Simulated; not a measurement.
# Ge_Mg in MgF2 (P4_2/mnm), charge +1, part 2 of 2

One charge state (+1) of a substitutional impurity in MgF2 (P4_2/mnm), run in a cell of 72 host atoms with 1 Mg taken out and 1 Ge put in.

Plane-wave PAW DFT, PBEsol; relaxation and single points of a defect supercell at fixed charge in a uniform background.

So far: Starting point; Relaxation, PBEsol.

## (3) Single point on the relaxed structure

Level of this step: plane-wave PAW DFT, PBEsol; single point of a charged defect supercell on the structure relaxed with PBEsol; PAW set soft_1.

Defect states can disperse in a cell of this size, so the energy is taken again at a 2×2×2 shifted mesh, on the relaxed structure. This run also reports how far each state near the gap is spread, and the spin density at the nuclei.

The sampling is now a 2×2×2 shifted mesh.

qp1_M1.point/input.yaml reads:

```yaml
crystal:
  checkpoint: "../qp1_M1.relax.run"
  host: checkpoint
total_charge: 1
basis:
  ecutwfc: 420
  xc_grid: 2
hamiltonian:
  xc: pbesol
  pseudopotentials: { kind: paw, paw: { folder: soft_1 }, xc_functional: pbe }
kpoints:
  mp_grid: { grid: [2, 2, 2], shift: [0.5, 0.5, 0.5] }
magnetization:
  spin_polarized: true
  initial_magnetization: 1
  spin_locking: { lock_magnetization: hard }
scf:
  occupations: { method: fermi_dirac, width: 0.01 }
  max_iter: 60
output:
  forces: true
  eigenvalues: true
  charged_corrections:
    epsilon: [2.03, 2.03, 2.06]
    static_epsilon: [5.73, 5.73, 4.84]
    defect_position: [0.5, 0.5, 0.666667]
  eigenstates: { localisation: true }
  populations: true
  efg: {}
checkpoint:
  read: "../qp1_M1.relax.run"
  write: "../qp1_M1.point.run"
  compress: false
  write_wavefunctions: false
  write_every: 100000
```

Started as:

```sh
dft run input.yaml --threads 4 --pin off --max-ram 15073MiB --backend cpu --events-out ev --progress --plain --runs-dir out
```

Numbers of over 12 decimals in the logs are rounded to 6 here.

What it wrote:

```text
[...]
crystal.checkpoint: the structure is that of <dir>, a `relax` run, at its step 4: its result, under pbesol at a charge of 1 e; 72 atoms read, 0 with a starting moment; crystal.structure_sha256 for this input is
[...]
Crystal: 72 atoms, lattice volume = 791.292 Å³
Basis set: ecut = 420 eV, 15483 PW (Γ), exchange–correlation on 128×128×128 points (8 copies of the dense FFT grid, shifted against one another)
Bands: 362, of which v1, the nominal top of the filled ones, is band 290 counted from 1 (289 counted from 0)
Symmetry: 1 space group operations
[...]
k-points: 4 of 8 (time reversal used)
[...]
Stability of the state it starts from, as read at its close in the collinear treatment: not read negative (Ritz values of 1 − χ₀K, real part plus size of imaginary part, from 1.1 to 1.3, by its mixing steps under no symmetry); [...]
Starting moments: Σ|m| = 1 μB on 72 of 72 sites; this step starts from the density that it was given
[...]
iter 1 solved again at ethr=2.65e-8 eV; its pass at ethr=3.10e-3 eV (dr2=1.54e-4 eV) is discarded
[...]
SCF iter   4: F=-86772.169712 eV  HF=-86772.169712 eV  |F-HF|=1.16e-10  |Δ(HF+E_count)|=   2.28e-9  Δρ=4.33e-7 (↑4.33e-7 ↓4.29e-7)  dr2=2.32e-9  dr2_m=4.92e-10  M=1.000 μB ∫|m|=1.140 μB  ethr=8.64e-12  ⟨swp⟩=3.0  Hψ=6664  notcnv=0
SCF 1 converged in 4 iterations: F = -86772.169712 eV  dr2 = 2.32e-9
[...]
SCF converged after 4 iterations
Magnetization: 1.0000 μB (290.0000 up, 289.0000 down)
Absolute magnetization: 1.0455 μB (∫|ρ↑−ρ↓|, with the PAW one-centre terms)
[...]
Per-site moments (μB) at R_I (Å): [(1.9695369488651633e-5, 0.820251), (4.762252419447433e-6, 0.817617), (0.000430773, 0.817287), [... 69 left out ...]
Free energy (F): -86772.169712 eV
[...]
Internal energy: -86772.169712 eV  (E = F + TS)
E sigma→0 (E₀):  -86772.169712 eV
Fermi energy:    5.661061 (↑ 7.653794, ↓ 4.097786) eV
[...]
--- Forces (eV/Å), atoms counted from 1 ---
  atom   1  Mg     0.00045649     0.00077240    -0.00039061
  atom   2  Mg    -0.00004899    -0.00068755     0.00065257
  [... 12 atoms left out ...]
  atom  15  F     -0.00023112    -0.00025701     0.00043302
  [... 12 atoms left out ...]
  atom  28  F     -0.00367028     0.00416077     0.00002514
  [... 5 atoms left out ...]
  atom  34  F     -0.00418036     0.00408056     0.00025376
  [... 13 atoms left out ...]
  atom  48  F      0.00343658    -0.00403813     0.00137289
  [... 2 atoms left out ...]
  atom  51  F     -0.00165491     0.00033214    -0.00004462
  [... 2 atoms left out ...]
  atom  54  F      0.00389336    -0.00394246    -0.00158790
  [... 1 atom left out ...]
  atom  56  Mg    -0.00015389    -0.00021584    -0.00830806
  [... 5 atoms left out ...]
  atom  62  Mg     0.00018339    -0.00008687     0.00854550
  [... 5 atoms left out ...]
  atom  68  Ge    -0.00057118     0.00002509    -0.00016404
  [... 2 atoms left out ...]
  atom  71  F      0.00091613     0.00097226    -0.00009869
  [... 1 atom left out ...]
  max |Σ_I F_I| component: 7.34e-6 eV/Å
--- PAW observables at the nuclei: V_zz in 10²¹ V/m², potentials from the cell's mean, atoms counted from 1 ---
  [... 28 lines on atoms farther from the defect left out ...]
  atom  15  F  V_zz =    +9.803223   η = 0.6258   by run symmetry: allowed
            electrostatic potential = -734.644258 V   contact ρ = 3116.721327 e/Å³   contact ρ_s (e/Å³): all electrons +1.117716, valence +1.318699
  [... 24 lines on atoms farther from the defect left out ...]
  atom  28  F  V_zz =    +8.709852   η = 0.8738   by run symmetry: allowed
[...]
atom  34  F  V_zz =    +8.709884   η = 0.8737   by run symmetry: allowed
[...]
atom  48  F  V_zz =    +8.695122   η = 0.8760   by run symmetry: allowed
[...]
atom  51  F  V_zz =    -4.739738   η = 0.3197   by run symmetry: allowed
[...]
atom  54  F  V_zz =    +8.695824   η = 0.8758   by run symmetry: allowed
[...]
atom  56  Mg V_zz =    +0.801665   η = 0.5185   by run symmetry: allowed
[...]
atom  62  Mg V_zz =    +0.801482   η = 0.5183   by run symmetry: allowed
[...]
atom  68  Ge V_zz =    +2.475270   η = 0.3360   by run symmetry: allowed
[...]
atom  71  F  V_zz =    +9.806370   η = 0.6255   by run symmetry: allowed
[...]
F Makov-Payne    = n/a  (the rows are of the electrons' constant alone; dft place-levels tells what screens the charge)
[...]
--- Band table (eV; the first three rows and the last of 8) ---
[...]
[... further k-points left out ...]
--- Löwdin populations: 72 sites ---
  site symbol       q [e]    m [muB]
     0     Mg      8.3422     0.0000
     1     Mg      8.3412     0.0000
  [... 12 atoms left out ...]
    14      F      7.5766     0.0758
  [... 12 atoms left out ...]
    27      F      7.5802     0.0750
  [... 5 atoms left out ...]
    33      F      7.5802     0.0750
  [... 13 atoms left out ...]
    47      F      7.5804     0.0752
  [... 2 atoms left out ...]
    50      F      7.7729     0.0005
  [... 2 atoms left out ...]
    53      F      7.5804     0.0752
  [... 1 atom left out ...]
    55     Mg      8.3402     0.0043
  [... 5 atoms left out ...]
    61     Mg      8.3402     0.0043
  [... 5 atoms left out ...]
    67     Ge     12.7071     0.4913
  [... 2 atoms left out ...]
    70      F      7.5765     0.0758
  [... 1 atom left out ...]
  spilling = 0.004212 (of n_electrons = 579.000000)
```

It took 3 min on 4 threads of Arm Neoverse V1, shared host; peak memory 5.4 GiB; 12 min of CPU time.

Under PBEsol at a 2×2×2 shifted mesh the largest force component on this structure is 0.01 eV/Å.

From eigenstates.tsv, first k-point; energies on the run's zero. The participation number counts the atoms that a state is spread over, of 72; bands count from 0.

| spin | band | energy (eV) | occupation | participation | largest share on | share |
| --- | --- | --- | --- | --- | --- | --- |
| down | 283 | 1.994 | 1.00 | 31.3 | F17 | 0.07 |
| down | 284 | 1.999 | 1.00 | 26.0 | F33 | 0.06 |
| down | 285 | 2.066 | 1.00 | 36.4 | F69 | 0.04 |
| down | 286 | 2.069 | 1.00 | 24.9 | F60 | 0.06 |
| down | 287 | 2.089 | 1.00 | 21.8 | F41 | 0.06 |
| down | 288 | 2.270 | 1.00 | 38.0 | F40 | 0.04 |
| down | 289 | 5.924 | 0.00 | 5.3 | Ge68 | 0.37 |
| down | 290 | 9.970 | 0.00 | 70.2 | Ge68 | 0.02 |
| down | 291 | 10.616 | 0.00 | 14.1 | Ge68 | 0.22 |
| down | 292 | 10.884 | 0.00 | 42.8 | Ge68 | 0.08 |
| down | 293 | 11.387 | 0.00 | 53.9 | F11 | 0.04 |
| up | 284 | 1.997 | 1.00 | 26.0 | F33 | 0.06 |
| up | 285 | 2.064 | 1.00 | 36.2 | F69 | 0.05 |
| up | 286 | 2.068 | 1.00 | 24.7 | F60 | 0.06 |
| up | 287 | 2.087 | 1.00 | 21.8 | F41 | 0.06 |
| up | 288 | 2.268 | 1.00 | 37.7 | F40 | 0.04 |
| up | 289 | 5.399 | 1.00 | 5.4 | Ge68 | 0.36 |
| up | 290 | 9.943 | 0.00 | 69.9 | Ge68 | 0.02 |
| up | 291 | 10.297 | 0.00 | 7.6 | Ge68 | 0.32 |
| up | 292 | 10.770 | 0.00 | 27.1 | Ge68 | 0.13 |
| up | 293 | 11.268 | 0.00 | 11.3 | Ge68 | 0.24 |
| up | 294 | 11.383 | 0.00 | 43.0 | Ge68 | 0.09 |

Under PBEsol at the first k-point of a 2×2×2 shifted mesh, the highest filled state is spin up, spread over 5 of 72 atoms, and the lowest empty one, 0.52 eV above it, is spin down, spread over 5 of 72 atoms.

Löwdin populations of the atoms near the centre, and their excess over far atoms of the same element, which can also hold differences between inequivalent host sites (the log counts sites from 0):

| atom | distance from the centre (Å) | electrons | excess |
| --- | --- | --- | --- |
| Ge68 | 0.00 | 12.707 | - |
| F71 | 1.98 | 7.576 | -0.198 |
| F15 | 1.99 | 7.577 | -0.198 |
| F48 | 2.00 | 7.580 | -0.194 |
| F28 | 2.00 | 7.580 | -0.194 |
| F54 | 2.00 | 7.580 | -0.194 |
| F34 | 2.01 | 7.580 | -0.194 |
| Mg62 | 3.12 | 8.340 | -0.002 |

The largest moments in the atoms' spheres: Ge68 0.24, F15 0.08, F71 0.08, F48 0.08, F54 0.08, F28 0.08 μB.

Isotropic hyperfine couplings from the contact spin densities (Fermi contact term with core polarisation, no dipolar part), the largest:

| atom | isotope | distance from the centre (Å) | contact spin density (e/Å³) | A (MHz) |
| --- | --- | --- | --- | --- |
| Ge68 | 73Ge | 0.00 | 70.8 | -1641.9 |
| F15 | 19F | 1.99 | 1.12 | 696.9 |
| F71 | 19F | 1.98 | 1.12 | 696.4 |
| F48 | 19F | 2.00 | 1.00 | 623.9 |
| F54 | 19F | 2.00 | 1.00 | 623.8 |
| F34 | 19F | 2.01 | 0.999 | 622.7 |
| F28 | 19F | 2.00 | 0.999 | 622.6 |
| F17 | 19F | 4.56 | 0.0289 | 18.0 |
| F69 | 19F | 4.56 | 0.0288 | 18.0 |
| F42 | 19F | 4.77 | 0.0118 | 7.4 |

From the caveats of place-levels on the PBEsol run of this state at a 2×2×2 shifted mesh, each cut to its opening words:

- charge +1 (1 μB): its alignment with the host at atomic sites is doubtful: the mean over the far sites moves by +0.0639 eV from their farther parts to their nearer, more than [...]
- charge +1 (1 μB): its displacements don't fall off away from the defect: farther atoms stand 0.016 Å off the host's places
- charge +1 (1 μB): flagged: stability check not made

## (4) What came out

```
charge                                                                 : +1
total moment                                                           : 1.00 μB, locked in the input
energy gained in the first finished relaxation of this state as set up : 1.05 eV, from the randomly displaced start
largest displacement from the ideal sites                              : 0.07 Å
neighbours of Ge68                                                     : F 1.98, F 1.99, F 2.00, F 2.00, F 2.00, F 2.00 Å
move of Ge68 off its site                                              : 0.00 Å
highest filled state at the first k-point                              : spin up, spread over 5 of 72 atoms
lowest empty state at the first k-point                                : 0.52 eV above it, spin down, spread over 5 of 72 atoms
largest moment in an atom's sphere                                     : 0.24 μB on Ge68
largest contact hyperfine coupling                                     : -1642 MHz (73Ge, Ge68)
```

**Reading.** At charge +1 the cell relaxes by 1.05 eV from its start (a figure that depends in part on that start) in its first finished relaxation; after the last one (PBEsol) atoms stand up to 0.07 Å from the ideal sites; at the first k-point the highest filled state is spread over 5 of 72 atoms and the lowest empty one lies 0.52 eV above it. place-levels (PBEsol) holds charge +1 at 1 μB, and puts (+2/+1) at 2.96 eV (no change of the lowest state) and (+1/0) at 2.53 eV (no change of the lowest state) above the valence top, with a gap of 6.89 eV. The energy fell by 1.046 eV from the randomly displaced start; against the sites as typed, Mg7 ends farthest off, by 0.07 Å, once the mean shift is taken out. Against a neutral run at the same places, place-levels reads the difference in charge as narrow (1.27 Å where it is widest against the cell, wide from 1.59 Å); the carrier so read can be that of either run. Limits: PBEsol makes the gap too small and tends to spread out bound carriers.

[Logs are printed without paths, hosts, clocks, repeated set-up lines and the standing remarks that a program may print on its own settings, such as how far it seeks lower states.]

[Hosts, paths, dates, database ids (printed as entryN), source tags and the programs' standing remarks are cut or masked in the printed files.]

[A defect's name tells the site on which it was built; relaxed atoms can leave that site.]

[For some hosts the program warned that the k-mesh of the response run may be too coarse for force constants and the static dielectric constant; such warnings are not shown here.]
